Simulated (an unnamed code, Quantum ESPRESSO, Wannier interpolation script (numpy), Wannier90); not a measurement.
# ZnPt in the unnamed code and in Quantum ESPRESSO with Wannier90, part 2 of 2

Aim: run one cell of ZnPt through two programs and see how far the Hall conductivities agree.

unnamed code, and Quantum ESPRESSO with Wannier90; PBE, plane waves, spinors with spin–orbit coupling; Wannier interpolation.

So far. Step 4 (Sums over the zone): On the meshes from coarse to fine the spin Hall component z:xy at 100 K reads 294, 295 and 291 (hbar/e) S/cm. The last step changes it by about 1 %, so at the Fermi energy the sum has settled for this model. Step 5 (SCF on spinors, Quantum ESPRESSO): The run, held to time reversal, converged; its Fermi energy lies at 20.28 eV on this program's zero.

### 9. Sums over the zone

Level of this step: Wannier interpolation of PBE plane-wave DFT on spinors with spin-orbit coupling, PseudoDojo norm-conserving fully relativistic potentials; rigid bands, intrinsic parts (Wannier interpolation script (numpy)).

The same sums are made on Wannier90's model.

A script takes Wannier90's subspace and gauge as they are, with no iterations of its own, and reads the exact spin matrices. Pairs of states closer than 0.02 eV are damped in the spin and orbital sums (the key broadening serves the optics alone). Meshes are rounded to multiples of the Wannier mesh, and the results are averaged over the point group, which imposes its zeros and equalities. The key l_leaves_out drops the listed p shells from the orbital operator. 

Input file berry.in:

```
seed = w
model = wannier90
reduce_mesh = true
fermi_energy = 20.27906
temperature = 100
threads = 4
electrons = 22
meshes = 25 25 20  50 50 40  75 75 60
outer_window = 9.55 62.5
frozen_window = 9.55 23.28
l_leaves_out = 2 5  # p shells of the metals
broadening = 0.05
```

On the command line:

```console
$ python berry.py berry.in
```

Output:

```text
Wannier interpolation of Berry-phase quantities

 bands 74, functions 36, k-points 100 (5 5 4), neighbours 6
 states in the outer window: 66 to 72; frozen: 22 to 24
 subspace: Omega_I = 22.8926 A^2 [...]; least singular value of the projections 1.80e-01; [...]; share on the trial orbitals 0.9694
 total spread 41.6050 A^2
   n      centre (A)                     spread (A^2)
   1    1.4320    1.4320    1.7550     1.4311
   2    1.4320    1.4320    1.7550     1.4311
   3    1.4320    1.4320    1.7550     1.4499
   4    1.4320    1.4320    1.7550     1.4499
   5    1.4320    1.4320    1.7550     1.4396
   6    1.4320    1.4320    1.7550     1.4396
[...]
sums are averaged over 32 operations of the point group (16 with time reversal)
 Fermi level of the model for 22 electrons at 100 K: 20.1340 eV (-145 meV from the typed one)
 model ready after 10 s

 anomalous Hall conductivity at the Fermi level (S/cm)
   mesh            T = 0: yz          zx          xy    |  T: yz          zx          xy       seconds   points summed
   25   25   20          0.0         0.0         0.0  |         0.0         0.0         0.0      12.4     12500
   50   50   40          0.0         0.0         0.0  |         0.0         0.0         0.0      10.8     12600
   75   75   60          0.0         0.0         0.0  |         0.0         0.0         0.0      22.6     28800
 mesh 25 25 20: spin Hall z:xy x:yz y:zx     277.3     515.9     448.1; orbital     856.6     648.8    1493.6; Nernst   0.000   0.000   0.000
 mesh 50 50 40: spin Hall z:xy x:yz y:zx     280.7     526.5     460.3; orbital     852.9     655.1    1491.0; Nernst   0.000   0.000   0.000
 mesh 75 75 60: spin Hall z:xy x:yz y:zx     280.6     522.8     457.0; orbital     853.7     653.9    1489.1; Nernst   0.000   0.000   0.000
 largest part removed by the averaging on the shifted mesh 25 25 20 (noise of model and mesh): ahc 0, shc 10, ohc 2

 at the Fermi level, T = 100 K: states below 21.998, density of states 0.467 /eV a cell
[...]
plasma energies xx yy zz (eV):    6.680    6.680    7.804
[...]
spin Hall conductivity ((hbar/e) S/cm); rows current, columns field
   x         0.0        0.0        0.0
             0.0        0.0      522.8
             0.0     -457.0        0.0
   y         0.0        0.0     -522.8
             0.0        0.0        0.0
           457.0        0.0        0.0
   z         0.0      280.6        0.0
          -280.6        0.0        0.0
             0.0        0.0        0.0
 orbital (atom-centred) Hall conductivity ((hbar/e) S/cm); rows current, columns field
   x         0.0        0.0        0.0
             0.0        0.0      653.9
             0.0    -1489.1        0.0
   y         0.0        0.0     -653.9
             0.0        0.0        0.0
          1489.1        0.0        0.0
   z         0.0      853.7        0.0
          -853.7        0.0        0.0
             0.0        0.0        0.0
[...]
done after 56 s
```

Wall time 56 s (4 threads of Intel Xeon Platinum 8488C (Sapphire Rapids), shared host); peak memory 0.46 GiB.

Counting electrons on the dense mesh moves the Fermi energy by -145 meV from the typed one; the mesh and smearing of the self-consistent run and the miss of the model all enter. All sums of the script use the moved value.

The model follows the run's bands within 1.5 eV of the Fermi energy to 18 meV r.m.s. and 56 meV at worst, inside the 50 and 400 meV that were set as limits.

On the meshes from coarse to fine the spin Hall component z:xy at 100 K reads 277, 281 and 281 (hbar/e) S/cm. The last step changes it by under 1 %, so at the Fermi energy the sum has settled for this model.

### 10. The two chains compared

Potentials: PAW in the unnamed code, norm-conserving in Quantum ESPRESSO. Cutoffs 420 and 966 eV, self-consistent meshes 7×7×6 and 7×7×6, smearing 0.05 and 0.05 eV.

| quantity | unnamed code | Quantum ESPRESSO |
| --- | --- | --- |
| spin Hall conductivity ((hbar/e) S/cm) | 291 | 281 |
| miss along the path near the Fermi energy, r.m.s. (eV) | 0.02162 | 0.0185 |

The runs together, line y:zx. The spin Hall conductivity, y:zx by shift of the Fermi energy, zero at the neutral filling; values in (hbar/e) S/cm:

| shift of the Fermi energy (eV) | unnamed code | Quantum ESPRESSO |
| --- | --- | --- |
| -1.50 | 1306 | 1289 |
| -1.40 | 1301 | 1286 |
| -1.35 | 1352 | 1334 |
| -1.25 | 1425 | 1414 |
| -1.20 | 1408 | 1403 |
| -1.10 | 1390 | 1389 |
| -1.00 | 1276 | 1281 |
| -0.95 | 1208 | 1213 |
| -0.85 | 1032 | 1040 |
| -0.75 | 870 | 876 |
| -0.70 | 810 | 814 |
| -0.60 | 718 | 719 |
| -0.55 | 681 | 683 |
| -0.45 | 617 | 618 |
| -0.35 | 564 | 566 |
| -0.30 | 544 | 544 |
| -0.20 | 506 | 507 |
| -0.10 | 478 | 478 |
| -0.05 | 467 | 467 |
| 0.00 | 458 | 457 |
| 0.05 | 455 | 451 |
| 0.10 | 453 | 448 |
| 0.20 | 453 | 452 |
| 0.30 | 440 | 442 |
| 0.35 | 432 | 434 |
| 0.45 | 420 | 424 |
| 0.55 | 405 | 407 |
| 0.60 | 401 | 404 |
| 0.70 | 384 | 387 |
| 0.75 | 381 | 384 |
| 0.85 | 365 | 367 |
| 0.95 | 359 | 362 |
| 1.00 | 349 | 353 |
| 1.10 | 344 | 346 |
| 1.20 | 332 | 332 |
| 1.25 | 329 | 330 |
| 1.35 | 324 | 323 |
| 1.40 | 317 | 318 |
| 1.50 | 316 | 314 |

### 11. By hand

The volume an atom is 14.40 Å³, and its cube root, d = 2.43 Å, serves as a length scale. One conductance quantum over that length gives (e²/h)/d = 3.874×10⁻⁵ S / 2.43×10⁻⁸ cm = 1594 S/cm. The computed 281 (ħ/e) × S/cm is 0.18 of that. For a sample with a resistivity of 50 μΩ cm (σ = 2×10⁴ S/cm, a value assumed for the example) the spin Hall angle, θ = (2e/ħ) σ_s/σ, would be 2 × 281/20000 = 2.8 %; authors who leave out the factor 2 quote half of that.

### 12. Outcome

* spin Hall conductivity, the unnamed code: 291 (hbar/e) S/cm
* spin Hall conductivity, Quantum ESPRESSO: 281 (hbar/e) S/cm

What this shows: The spin Hall conductivities, 291 and 281, differ by 3.4 % of the larger. Over the scan the two curves (y:zx) lie furthest apart at a shift of -1.35 eV (1352 against 1334), which is 1.3 % of the larger curve's peak. Both models are summed by one script on like meshes, so this tests the states and the Wannier functions, not the sum. The spin operators differ too: projected for the unnamed code, exact for Quantum ESPRESSO. postw90, at 0 K, on coarse meshes and at the typed Fermi energy (+145 meV from the one used above), gives a spin Hall component z:xy of 191 on 20×20×16; sums at 0 K on such meshes scatter, so these are rough checks. The orbital Hall values in the logs, -140 and 854, rest on different operators (the key l_leaves_out is set in one alone) and can't be compared. Only the intrinsic part is computed; wherever there are carriers, scattering adds side-jump and skew parts of either sign.

[Logs and program files are shortened in this print: banners, set-up blocks, solver, clock and traceback lines can be left out without a mark of their own.]

[Logs are printed without paths, hosts, clocks, repeated set-up lines and the standing remarks that a program may print on its own settings, such as how far it seeks lower states.]

[Hosts, paths, dates, database ids (printed as entryN), source tags and the programs' standing remarks are cut or masked in the printed files.]

[Where a cell is said to come from a database of computed structures, the database is the Materials Project.]

[Lattice constants of own cells that a recipe calls measured were typed without a cited source.]

[This study's Quantum ESPRESSO runs used version 7.5.]
